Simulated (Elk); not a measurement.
# Electronic dielectric constant of zinc-blende boron phosphide from Penn's one-gap model

The electronic dielectric constant ε∞ fixes the refractive index of a transparent crystal well below its gap, and the electronic part of the screening of charged dopants. For cubic boron phosphide we ask what Penn's model gives if its single gap is read off the strongest absorption peak, and which gap the model would need to match a full sum over transitions.

## From the absorption spectrum to one gap

The Kramers-Kronig relation at zero frequency turns absorption into static polarisation:

ε₁(0) = 1 + (2/π) ∫ ε₂(ω) dω/ω

The f-sum rule fixes the total strength:

∫ ω ε₂(ω) dω = (π/2) ω_p²

Here ω_p is the plasma frequency of all valence electrons; the first approximation is to treat their strength as separate from that of the cores. Dividing the first integral by the second gives

ε∞ = 1 + (ħω_p)² ⟨E⁻²⟩

where the mean of E⁻² over transition energies is weighted by ωε₂. The second approximation puts all the strength at one energy E_P:

ε = 1 + (ħω_p/E_P)²

Used in reverse, this defines E_P as a mean transition energy, E_P = ⟨E⁻²⟩^(−1/2).

Penn's third approximation takes nearly free electrons with one gap on a spherical zone boundary. His approximate evaluation, quoted here without derivation, multiplies the polarisation term by a factor A:

ε = 1 + A (ħω_p/E_P)²

A = 1 − x + x²/3, with x = E_P/4E_F

For a gap much smaller than the Fermi energy E_F, A tends to 1 and the one-oscillator formula returns.

## The numbers for boron phosphide

| quantity | symbol | value | unit | origin |
| --- | --- | --- | --- | --- |
| volume of the cell | V | 23.36 | Å³ | from the cell |
| valence electrons in the cell: 1 B × 3 + 1 P × 5 | N | 8 | – | counted from the periodic table |
| origin of the cell | cell | measured (diffraction) | – | structure |
| k-point mesh of the calculation | k | 12×12×12 | – | setting of the run |
| Lorentzian broadening of the spectrum | η | 0.1 | eV | setting of the run |
| photon energy of the highest peak of ε₂ | E_2 | 5.719 | eV | computed [1] |
| least direct gap | E_g^dir | 3.374 | eV | computed [2] |
| electronic dielectric constant, sum over all computed transitions | ε_∞ | 9.505 | – | computed [1] |

[1] Computed: Elk 11.2.3, DFT, PBEsol, all-electron APW+lo, Dirac cores, scalar-relativistic bands, independent-particle optical response without local fields.

[2] Computed: Elk 11.2.3, DFT, PBEsol, all-electron APW+lo, Dirac cores, scalar-relativistic bands, ground state.

Constants: ħ^2/2m_0 = 3.81 eV Å²; e^2/4πε_0 = 14.4 eV Å.

The cell is a measured one. Starting structures of one or more of the runs came from the Crystallography Open Database.

**Electron density.** Eight valence electrons share the cell:

n = N/V = 8 / 23.36 Å³ = 0.3425 Å⁻³

**Plasma energy.**

(ħω_p)² = 8πn (e²/4πε₀)(ħ²/2m₀)

ħω_p = √(8π × 0.3425 Å⁻³ × 14.4 eV Å × 3.81 eV Å²) = 21.73 eV

The lengths cancel and leave eV² under the root.

**Fermi energy.**

k_F = (3π²n)^(1/3) = (3π² × 0.3425 Å⁻³)^(1/3) = 2.165 Å⁻¹

E_F = (ħ²/2m₀) k_F² = 3.81 eV Å² × (2.165 Å⁻¹)² = 17.86 eV

**Penn's factor.** The peak energy E₂ now stands in for E_P:

x = E₂/4E_F = 5.719 / (4 × 17.86) = 0.08005

A = 1 − 0.08005 + 0.08005²/3 = 0.9221

**Dielectric constant.** One oscillator at the peak gives

ε₁osc = 1 + (21.73/5.719)² = 15.44

and Penn's factor lowers this to

ε_Penn = 1 + 0.9221 × (21.73/5.719)² = 14.31

**The gap that fits the full calculation.** Inverting the one-oscillator formula with the computed ε∞ gives

E_P = ħω_p/√(ε∞ − 1) = 21.73 eV / √(9.505 − 1) = 7.451 eV

This value belongs to A = 1. With Penn's factor kept, the required gap scales as √A. Since A is about 0.90 near the solution, the gap is some 5 % lower, roughly 7.1 eV.

**Ratio to the least direct gap.**

E_P/E_g^dir = 7.451/3.374 = 2.21

Putting the least direct gap into the one-oscillator formula would therefore overstate ε − 1 about fivefold. The fundamental gap of boron phosphide is indirect and smaller still, so it would do worse.

| quantity | estimate | reference | unit | estimate less reference |
| --- | --- | --- | --- | --- |
| dielectric constant by Penn's model, against the program's sum over transitions (independent particles, no local fields) | 14.31 | 9.505 (a) | – | +4.80 (+51 %) |
| average gap against the position of the highest ε₂ peak | 7.451 | 5.719 (a) | eV | +1.73 (+30 %) |

(a) Full calculation, as in [1].

## Why the peak is too low a gap

The reference is itself a computed value: a sum over independent-particle transitions in PBEsol bands, without local fields. Penn's estimate exceeds it by 51 %.

The main cause follows from the sum rules. The polarisation depends on the mean of E⁻² over the whole spectrum, and the computed ε∞ places that mean energy well above the highest peak. A peak marks where ε₂ is largest, whereas the sum rule weights ε₂ by frequency and so gives the high-energy side more of the strength. Penn's factor corrects in the right direction, but removes only about 1.1 of the excess.

Part of this high-energy strength can be argued to belong to the deep, s-like valence band. It holds two of the eight electrons, which count fully in ω_p but respond weakly at low frequency. If they did not respond at all, ε − 1 would fall by a quarter, which is roughly 3 of the excess of 4.8. Even this extreme case leaves a remainder, which must come from the spread of the other transitions.

Two numerical causes are smaller:

- **Peak position.** On a finite k-point mesh with 0.1 eV broadening, the highest point of ε₂ can move by some tenths of an eV either way. Because ε − 1 varies nearly as E₂⁻², a shift of 0.3 eV changes it by about 11 %, or roughly 1.4. Closing the difference would take a shift of well over 1 eV.
- **Missing empty bands.** The reference sum stops at the highest band of the run and is slightly low for that reason. This makes the excess look a little too large.

The peak and the reference come from the same bands, so the comparison tests the one-gap picture and not the functional. PBEsol gaps are generally too small, which tends to make the response of each transition too large; neither dielectric constant should be read as a measured one.

For boron phosphide, then, Penn's model with the peak as its gap gives 14.31, useful only as a rough upper estimate of the computed ε∞. The gap of roughly 7.1 eV that repairs it is a fitted average: it already contains the answer and need not coincide with any feature of the spectrum.

## Range of validity

- **Frequency and lattice coupling.** The formula describes light well below the direct gap and well above the lattice vibrations. Nearer the gap, dispersion raises the index. Below the optical phonons the lattice adds its own polarisation, which is small here because the B–P bond is only weakly polar.
- **Temperature.** Thermal energy must stay far below the gap, as it does at room temperature. Heating then acts mainly through small shifts of the bands and of the volume.
- **Doping.** Free carriers add a negative Drude term, which takes over at frequencies below their own screened plasma frequency.
- **Size.** The crystal must be many bond lengths across. In particles of a few nanometres, confinement and surface polarisation change the response.
- **Electron interactions.** Strong electron–hole attraction moves strength to lower energy, and a calculation with excitons must replace the independent-particle picture. For tightly bound electrons, with a gap no longer small against 4E_F, the nearly-free-electron basis of A fails.

Measured cost of this study's runs, whether or not they are used above (Elk, PBEsol, LAPW, BP, 2 atoms, k-mesh 12×12×12), all on 4 threads of Intel Xeon at 2.50GHz (Skylake/Cascade Lake), shared host:

| run | wall time |
| --- | --- |
| SCF | 20 s |
| independent-particle spectrum | 5 s |

Each time is that of one step. Some steps read the files of earlier runs, which need not all be listed here.
